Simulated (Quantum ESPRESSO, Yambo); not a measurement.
BAs (F-43m), treated twice.

```
B As
1.0
     0.00000    2.38850    2.38850
     2.38850    0.00000    2.38850
     2.38850    2.38850    0.00000
B As
1 1
Direct
  0.00000 0.00000 0.00000
  0.25000 0.25000 0.25000
```

The cell and positions come from the Crystallography Open Database and are kept as given unless a step says otherwise.

The first (Yambo, G0W0 on PBE, norm-conserving files, 6×6×6 mesh, 80 bands, screening to 142.9 eV, Godby-Needs plasmon pole) moved the gap on the mesh from 1.29 eV to 2.15 eV.

Question: What gap does the second give (Yambo, G0W0 on PBE, norm-conserving files, 6×6×6 mesh, 184 bands, screening to 217.7 eV, Godby-Needs plasmon pole)?

2.21 eV, that is +0.05 eV from the first. More bands and a higher cutoff deepen the correlation part, unequally for the two edges.

In the G0W0 run levels were corrected at 2 k points alone, so a gap called «on the mesh» is the least over those, and an edge elsewhere would be missed.

A denser mesh or path gives a starting gap of 1.21 eV: the GW mesh misses a band edge, so its gaps are not the fundamental one.

Wall times in the study that this comes from, which may hold more runs than are used here (PBE, BAs, 2 atoms, cutoff 76 Ry), all on 4 MPI ranks of Arm Neoverse V1, shared host:

| program | run | k-mesh | bands | wall time |
| --- | --- | --- | --- | --- |
| Quantum ESPRESSO's pw.x | SCF | 8×8×8 | – | 4.4 s |
| Quantum ESPRESSO's pw.x | states at fixed density | 6×6×6 | 184 | 15 s |

Each time is that of one step. Some steps read the files of earlier runs, which need not all be listed here.

[Paths, hosts, dates, memory and timing lines, banners, echoed tables and standing remarks are left out of the program output.]

[Logs are printed without paths, hosts, clocks, repeated set-up lines and the standing remarks that a program may print on its own settings, such as how far it seeks lower states.]

[Runs of the session that timed out or met a known fault of the program may be left out.]

[Hosts, paths, dates, database ids (printed as entryN), source tags and the programs' standing remarks are cut or masked in the printed files.]

[This study's Quantum ESPRESSO runs used version 7.5.]
